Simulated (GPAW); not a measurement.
## Cost against accuracy in the optics of InF (model structure)

Aim: to see which settings the spectrum of InF (model structure) depends on, and what each costs. The cell was made here by substitution or stacking, whether or not such a phase is known. It was built so: All Cl replaced by F in the Cmcm structure of InCl. The cell given below was relaxed beforehand with the unnamed code.

Method: DFT, PBE, plane-wave PAW (GPAW data sets), scalar-relativistic, RPA, optical limit, in GPAW 26.7.0.

## (1) Starting point

Symmetry: Cmcm, No. 63, orthorhombic system. Conventional cell: a = 3.690 Å, b = 13.632 Å, c = 3.719 Å, α = 90.00°, β = 90.00°, γ = 90.00°. Nearest to In lie 1 F at 2.32 Å. F has 1 In at 2.32 Å nearest. All Cl replaced by F in the Cmcm structure of InCl. Farther neighbours and most contacts between anions are not listed.

## (2) Ground state

The self-consistent density comes first; it also tells whether there is a gap, which decides the occupations and the need for a Drude term.

This step: DFT, PBE, plane-wave PAW (GPAW data sets), scalar-relativistic, ground state (GPAW 26.7.0).

The input, gs.py:

```python
from ase import Atoms
from ase.dft.bandgap import bandgap
from gpaw import GPAW, PW, FermiDirac

atoms = Atoms(['In', 'In', 'F', 'F'],
              cell=[[1.84507369, -6.81587962, 0.00000000],
                    [1.84507369, 6.81587962, 0.00000000],
                    [0.00000000, 0.00000000, 3.71922436]],
              scaled_positions=[[0.63548864, 0.36451136, 0.25000000],
                                [0.36451136, 0.63548864, 0.75000000],
                                [0.19425191, 0.80574809, 0.75000000],
                                [0.80574809, 0.19425191, 0.25000000]],
              pbc=[True, True, True])
atoms.calc = GPAW(mode=PW(500), xc='PBE', kpts={'size': (6, 6, 6), 'gamma': True},
                  occupations=FermiDirac(0.05), maxiter=150, txt='gs.txt')
print('energy (eV)', atoms.get_potential_energy())
print('Fermi level (eV)', atoms.calc.get_fermi_level())
print('valence electrons', atoms.calc.get_number_of_electrons())
print('gap (eV)', bandgap(atoms.calc, output=None)[0])
print('direct gap (eV)', bandgap(atoms.calc, direct=True, output=None)[0])
atoms.calc.write('gs.gpw')
```

Run with:

```
$ OMP_NUM_THREADS=1 python gs.py
```

Numbers of over 12 decimals in the logs are rounded to 6 here.

The log of the run:

```text
__  _  _
 | _ |_)|_||  |
 |__||  | ||/\| - 26.7.0

Versions:
  Python: 3.12.14
  ASE:    3.29.0
  Numpy:  2.5.5
  Scipy:  1.18.1
  Libxc:  7.0.0

Input parameters:
  mode=PW(ecut=500.0),
  kpts=MonkhorstPack(size=(6, 6, 6), gamma=True),
  maxiter=150,
  occupations=Occupations(name='fermi-dirac', width=0.05, fixmagmom=False),
  xc=XC(name='PBE')

Diagonalizing LCAO Hamiltonian
Converting LCAO to pw mode

             F
[...]
|         24 |        10.398 |     0.000 |
|         25 |        10.655 |     0.000 |

Gap: 1.549 eV
Transition (v -> c):
  (s=0, k=41, n=19, [0.33, 0.17, 0.17]) -> (s=0, k=40, n=20, [0.33, 0.17, 0.00])
Direct/indirect transitions are different
Direct gap: 1.550 eV
Transition at: (s=0, k=40, n=19, [0.33, 0.17, 0.00])

--- standard output ---
energy (eV) -15.390425
Fermi level (eV) 3.178294
valence electrons 40.0
gap (eV) 1.548828
direct gap (eV) 1.549870
[key lines of the parts left out:]
Converged in 9 steps
Free energy:     -15.390425
dipole moment: (0.000000, -0.000000, 0.000000)  # |e|*Ang
```

It took 81 s on 1 thread of Arm Neoverse V2, shared host; peak memory 0.27 GiB.

Read-outs, printed or worked out from the files:

```
energy                 : -15.39 eV
Fermi energy           : 3.178 eV
gap on the k-mesh      : 1.549 eV
direct gap on the mesh : 1.550 eV
electrons              : 40
```

There is a gap, 1.55 eV on this mesh (points off the mesh can give less), so no carriers' term is needed.

## (3) Bands for the response

The response needs many more empty bands than the density does.

This step: DFT, PBE, plane-wave PAW (GPAW data sets), scalar-relativistic, bands at fixed density (GPAW 26.7.0).

The input, nscf.py:

```python
from ase.dft.bandgap import bandgap
from gpaw import GPAW, FermiDirac

calc = GPAW('gs.gpw').fixed_density(kpts={'size': (8, 8, 8), 'gamma': True}, nbands=42, convergence={'bands': 36},
                                    occupations=FermiDirac(0.001), txt='nscf.txt')
print('gap (eV)', bandgap(calc, output=None)[0])
print('direct gap (eV)', bandgap(calc, direct=True, output=None)[0])
calc.write('full.gpw', mode='all')
```

Run with:

```
$ OMP_NUM_THREADS=1 python nscf.py
```

The log of the run:

```text
Diagonalizing LCAO Hamiltonian
Converting LCAO to pw mode
convergence criteria:
- Maximum integral of absolute [eigenst]ate change: 4e-08 eV^2 / valence electron
maximum number of iterations: 150

SCF iterations
|iter     |      energy | eigst |  dens |
|iter:   1||             | +2.78 |       |
|iter:   2||             | +1.42 |       |
|iter:   3||             | +0.58 |       |
[...]
|iter:  11||             | -5.94 |       |
|iter:  12||             | -6.72 |       |
|iter:  13||             | -7.43c|       |
SCF steps: 13
  __  _  _
 | _ |_)|_||  |
 |__||  | ||/\| - 26.7.0

Versions:
  Python: 3.12.14
  ASE:    3.29.0
  Numpy:  2.5.5
  Scipy:  1.18.1
  Libxc:  7.0.0

Input parameters:
  mode=PW(ecut=500.0),
  convergence={'bands': 36},
  gpts=array([40, 40, 20]),
  kpts=MonkhorstPack(size=(8, 8, 8), gamma=True),
  maxiter=150,
  nbands=42,
  occupations=Occupations(name='fermi-dirac', width=0.001, fixmagmom=False),
  parallel={},
  xc=XC(name='PBE')

--- standard output ---
gap (eV) 1.518272
direct gap (eV) 1.530866
```

It took 6.1 min on 1 thread; peak memory 0.52 GiB.

Read-outs, printed or worked out from the files:

```
gap on the k-mesh      : 1.518 eV
direct gap on the mesh : 1.531 eV
```

## (4) Dielectric function, RPA

Local fields let the induced charge screen the field inside the cell, which as a rule lowers ε, most along directions where the density is uneven.

This step: DFT, PBE, plane-wave PAW (GPAW data sets), scalar-relativistic, RPA, optical limit (GPAW 26.7.0).

The input, df.py:

```python
from gpaw.response.df import DielectricFunction

df = DielectricFunction('full.gpw', frequencies={'type': 'nonlinear', 'domega0': 0.03, 'omega2': 8},
                        ecut=30,
                        eta=0.15,
                        nbands=36,
                        txt='df.txt')
for direction in ['x', 'y', 'z']:
    df.get_dielectric_function(xc='RPA', direction=direction, filename=f'df_{direction}.csv')
```

Run with:

```
$ OMP_NUM_THREADS=1 python df.py
```

The log of the run:

```text
Using integrator: PointIntegrator
NonLinearFrequencyDescriptor(from 0.000 to 41.402 eV, 440 points)
Nonperiodic BCs:  [False False False]
Using integrator: PointIntegrator
NonLinearFrequencyDescriptor(from 0.000 to 41.402 eV, 440 points)
Nonperiodic BCs:  [False False False]

Calculating chi0 body with:
    Ground state adapter containing:
    Number of spins: 1
    Number of kpoints: 512
    Number of irreducible kpoints: 150
    Number of completely occupied states: 20
    Number of partially occupied states: 20

    Linear response parametrization:
    q_c: [0.0, 0.0, 0.0]
[...]
Calculating chi0 optical extensions with:
    Ground state adapter containing:
    Number of spins: 1
    Number of kpoints: 512
    Number of irreducible kpoints: 150
    Number of completely occupied states: 20
    Number of partially occupied states: 20

    Linear response parametrization:
    Number of frequency points: 440
    Planewave cutoff: 30.0
    Number of bands: 36
    Number of planewaves: 41
    Broadening (eta): 0.15
Integrating chi0 head and wings.

Symmetries of q_c:
    Direct symmetries (Uq -> q): 4
    Indirect symmetries (TUq -> q): 0
In total 4 allowed symmetries.

150 groups of equivalent kpoints. 70.703125% reduction.

Integral kind: spectral function wings
```

Wall time 62 s (1 thread); peak memory 0.32 GiB.

This step gave:

| Property | Result |
| --- | --- |
| electronic dielectric constant ε∞, mean over x, y and z (by symmetry where fewer were run) | 4.588 |

The Im ε has structure finer than the step of the table below, so its rows give means over 0.25 eV, whole bins alone (the curve runs from 0 to 11.9 eV). Peaks (eV: height): E ∥ x 2.938: 4.84, 4.068: 6.62, 4.607: 6.16, 5.867: 3.32; E ∥ y 3.850: 6.26; E ∥ z 3.385: 7.32, 5.125: 5.01.

Sum at mesh points, not converged in k; values under the direct gap are tails of Lorentzian lines. The Im ε by photon energy; means over each step:

```csv
photon energy (eV),E ∥ x,E ∥ y,E ∥ z
0.25,0.0170,0.0157,0.0179
0.50,0.0352,0.0328,0.0370
0.75,0.0561,0.0536,0.0587
1.00,0.0822,0.0834,0.0852
1.25,0.117,0.142,0.119
1.50,0.172,0.310,0.168
1.75,0.256,0.453,0.242
2.00,0.410,0.446,0.372
2.25,0.856,0.803,0.656
2.50,2.40,1.05,1.55
2.75,4.32,1.71,4.05
3.00,4.66,2.54,6.56
3.25,4.42,3.78,7.10
3.50,4.06,5.23,6.63
3.75,5.29,5.80,5.89
4.00,6.43,5.99,6.09
4.25,5.37,5.05,4.26
4.50,5.63,4.95,3.16
4.75,4.61,4.97,3.51
5.00,2.31,5.29,4.71
5.25,1.93,4.81,4.22
5.50,2.40,3.81,2.27
5.75,3.06,3.08,2.11
6.00,3.24,2.55,2.09
6.25,2.95,3.04,2.04
6.50,2.52,2.70,2.33
6.75,2.00,2.63,2.38
7.00,1.63,2.57,2.02
7.25,1.50,2.04,1.92
7.50,1.48,1.64,1.96
7.75,1.80,1.59,1.93
8.00,2.01,1.44,1.88
8.25,2.03,1.42,1.76
8.50,1.84,1.32,1.74
8.75,1.85,1.26,1.72
9.00,1.79,1.15,1.48
9.25,1.64,1.06,1.20
9.50,1.46,0.926,1.05
9.75,1.33,0.890,1.13
10.00,1.05,0.806,1.04
10.25,1.04,0.779,1.08
10.50,1.13,0.767,1.16
10.75,1.08,0.745,1.02
11.00,0.949,0.740,0.983
11.25,0.830,0.811,0.919
11.50,0.761,0.904,0.844
```

## (5) Coarser mesh, 4×4×4

The spectrum is a sum over the zone, so the mesh is the first thing to converge.

This step: DFT, PBE, plane-wave PAW (GPAW data sets), scalar-relativistic, bands at fixed density (GPAW 26.7.0).

Edit nscf.py of step 3 so:

```diff
@@ -3,3 +3,3 @@
 
-calc = GPAW('gs.gpw').fixed_density(kpts={'size': (8, 8, 8), 'gamma': True}, nbands=42, convergence={'bands': 36},
+calc = GPAW('gs.gpw').fixed_density(kpts={'size': (4, 4, 4), 'gamma': True}, nbands=42, convergence={'bands': 36},
                                     occupations=FermiDirac(0.001), txt='nscf.txt')
```

Run with:

```
$ OMP_NUM_THREADS=1 python nscf.py
```

The log of the run:

```text
Diagonalizing LCAO Hamiltonian
Converting LCAO to pw mode
convergence criteria:
- Maximum integral of absolute [eigenst]ate change: 4e-08 eV^2 / valence electron
maximum number of iterations: 150

SCF iterations
|iter     |      energy | eigst |  dens |
|iter:   1||             | +2.78 |       |
|iter:   2||             | +1.43 |       |
|iter:   3||             | +0.60 |       |
[...]
|iter:  12||             | -6.23 |       |
|iter:  13||             | -7.01 |       |
|iter:  14||             | -7.66c|       |
SCF steps: 14
  __  _  _
 | _ |_)|_||  |
 |__||  | ||/\| - 26.7.0

Versions:
  Python: 3.12.14
  ASE:    3.29.0
  Numpy:  2.5.5
  Scipy:  1.18.1
  Libxc:  7.0.0

Input parameters:
  mode=PW(ecut=500.0),
  convergence={'bands': 36},
  gpts=array([40, 40, 20]),
  kpts=MonkhorstPack(size=(4, 4, 4), gamma=True),
  maxiter=150,
  nbands=42,
  occupations=Occupations(name='fermi-dirac', width=0.001, fixmagmom=False),
  parallel={},
  xc=XC(name='PBE')

--- standard output ---
gap (eV) 1.530866
direct gap (eV) 1.530866
```

It took 64 s on 1 thread; peak memory 0.25 GiB.

This step gave:

| Property | Result |
| --- | --- |
| gap on the k-mesh | 1.531 eV |

Against step 3 (now k-mesh 4×4×4), the gap on the k-mesh goes from 1.52 to 1.53 eV.

## (6) Dielectric function on the coarser mesh, 4×4×4

A change of the response mesh tests the sum over the zone.

This step: DFT, PBE, plane-wave PAW (GPAW data sets), scalar-relativistic, RPA, optical limit (GPAW 26.7.0).

Edit df.py of step 4 so:

```diff
@@ -7,3 +7,3 @@
                         txt='df.txt')
-for direction in ['x', 'y', 'z']:
+for direction in ['x']:
     df.get_dielectric_function(xc='RPA', direction=direction, filename=f'df_{direction}.csv')
```

Run with:

```
$ OMP_NUM_THREADS=1 python df.py
```

The log of the run:

```text
Using integrator: PointIntegrator
NonLinearFrequencyDescriptor(from 0.000 to 41.107 eV, 439 points)
Nonperiodic BCs:  [False False False]
Using integrator: PointIntegrator
NonLinearFrequencyDescriptor(from 0.000 to 41.107 eV, 439 points)
Nonperiodic BCs:  [False False False]

Calculating chi0 body with:
    Ground state adapter containing:
    Number of spins: 1
    Number of kpoints: 64
    Number of irreducible kpoints: 24
    Number of completely occupied states: 20
    Number of partially occupied states: 20

    Linear response parametrization:
    q_c: [0.0, 0.0, 0.0]
[...]
Calculating chi0 optical extensions with:
    Ground state adapter containing:
    Number of spins: 1
    Number of kpoints: 64
    Number of irreducible kpoints: 24
    Number of completely occupied states: 20
    Number of partially occupied states: 20

    Linear response parametrization:
    Number of frequency points: 439
    Planewave cutoff: 30.0
    Number of bands: 36
    Number of planewaves: 41
    Broadening (eta): 0.15
Integrating chi0 head and wings.

Symmetries of q_c:
    Direct symmetries (Uq -> q): 4
    Indirect symmetries (TUq -> q): 0
In total 4 allowed symmetries.

24 groups of equivalent kpoints. 62.5% reduction.

Integral kind: spectral function wings
```

It took 11 s on 1 thread; peak memory 0.29 GiB.

This step gave:

- electronic dielectric constant ε∞ along x: 5.299

The sum runs over mesh points 0.44 Å⁻¹ apart with no interpolation, so peaks are partly noise of the mesh, and static values can be far off.

The Im ε has structure finer than the step of the table below, so its rows give means over 0.25 eV, whole bins alone (the curve runs from 0 to 11.9 eV). Peaks (eV: height): base run 2.938: 4.84, 4.068: 6.62, 4.607: 6.16, 5.867: 3.32; dielectric function on the coarser mesh, 4×4×4 3.385: 14.2, 5.918: 4.90.

The runs together. The Im ε by photon energy; means over each step:

```csv
photon energy (eV),base run,"dielectric function on the coarser mesh, 4×4×4"
0.25,0.0170,0.0248
0.50,0.0352,0.0516
0.75,0.0561,0.0830
1.00,0.0822,0.123
1.25,0.117,0.177
1.50,0.172,0.260
1.75,0.256,0.404
2.00,0.410,0.711
2.25,0.856,1.70
2.50,2.40,5.02
2.75,4.32,6.05
3.00,4.66,6.42
3.25,4.42,10.9
3.50,4.06,9.56
3.75,5.29,4.56
4.00,6.43,5.53
4.25,5.37,3.57
4.50,5.63,1.63
4.75,4.61,1.40
5.00,2.31,1.13
5.25,1.93,1.38
5.50,2.40,2.18
5.75,3.06,3.78
6.00,3.24,4.31
6.25,2.95,3.86
6.50,2.52,3.95
6.75,2.00,2.55
7.00,1.63,1.65
7.25,1.50,1.69
7.50,1.48,1.56
7.75,1.80,1.70
8.00,2.01,1.58
8.25,2.03,1.71
8.50,1.84,1.72
8.75,1.85,1.75
9.00,1.79,1.60
9.25,1.64,1.67
9.50,1.46,1.28
9.75,1.33,1.42
10.00,1.05,1.31
10.25,1.04,1.13
10.50,1.13,1.09
10.75,1.08,0.906
11.00,0.949,0.795
11.25,0.830,0.834
11.50,0.761,0.864
```

ε∞ along x goes from 4.57 to 5.30, in 18 % of the base run's time with the bands' step included (this step alone took 11 s, against 62 s). The two runs hold different numbers of directions, so their times don't compare closely.

## (7) What came out

```json
{
 "electronic dielectric constant ε∞, mean over x, y and z (by symmetry where fewer were run) (RPA)": "4.59"
}
```

ε∞ moves in “dielectric function on the coarser mesh, 4×4×4, E ∥ x” (+16 %). On the mesh the gap is 1.52 eV and the least direct gap 1.53 eV. Excitons and phonon-assisted transitions are missing; PBE gaps are as a rule too small, which pulls the onset down and ε∞ up. Spin-orbit coupling is left out although heavy atoms are present. The curves end at 12 eV, about where the summed bands run out. In this version of GPAW the matrix elements of the optical limit are incomplete, which can lower ε − 1 by up to a tenth where first-row anions or d states rule, and shift it by more in d metals. In the base run the sum runs over mesh points 0.22 Å⁻¹ apart with no interpolation, so peaks are partly noise of the mesh and static values carry its error.

[Machine, clock and banner lines and Python warnings are left out of the logs.]

[Logs are printed without paths, hosts, clocks, repeated set-up lines and the standing remarks that a program may print on its own settings, such as how far it seeks lower states.]

[Hosts, paths, dates, database ids (printed as entryN), source tags and the programs' standing remarks are cut or masked in the printed files.]
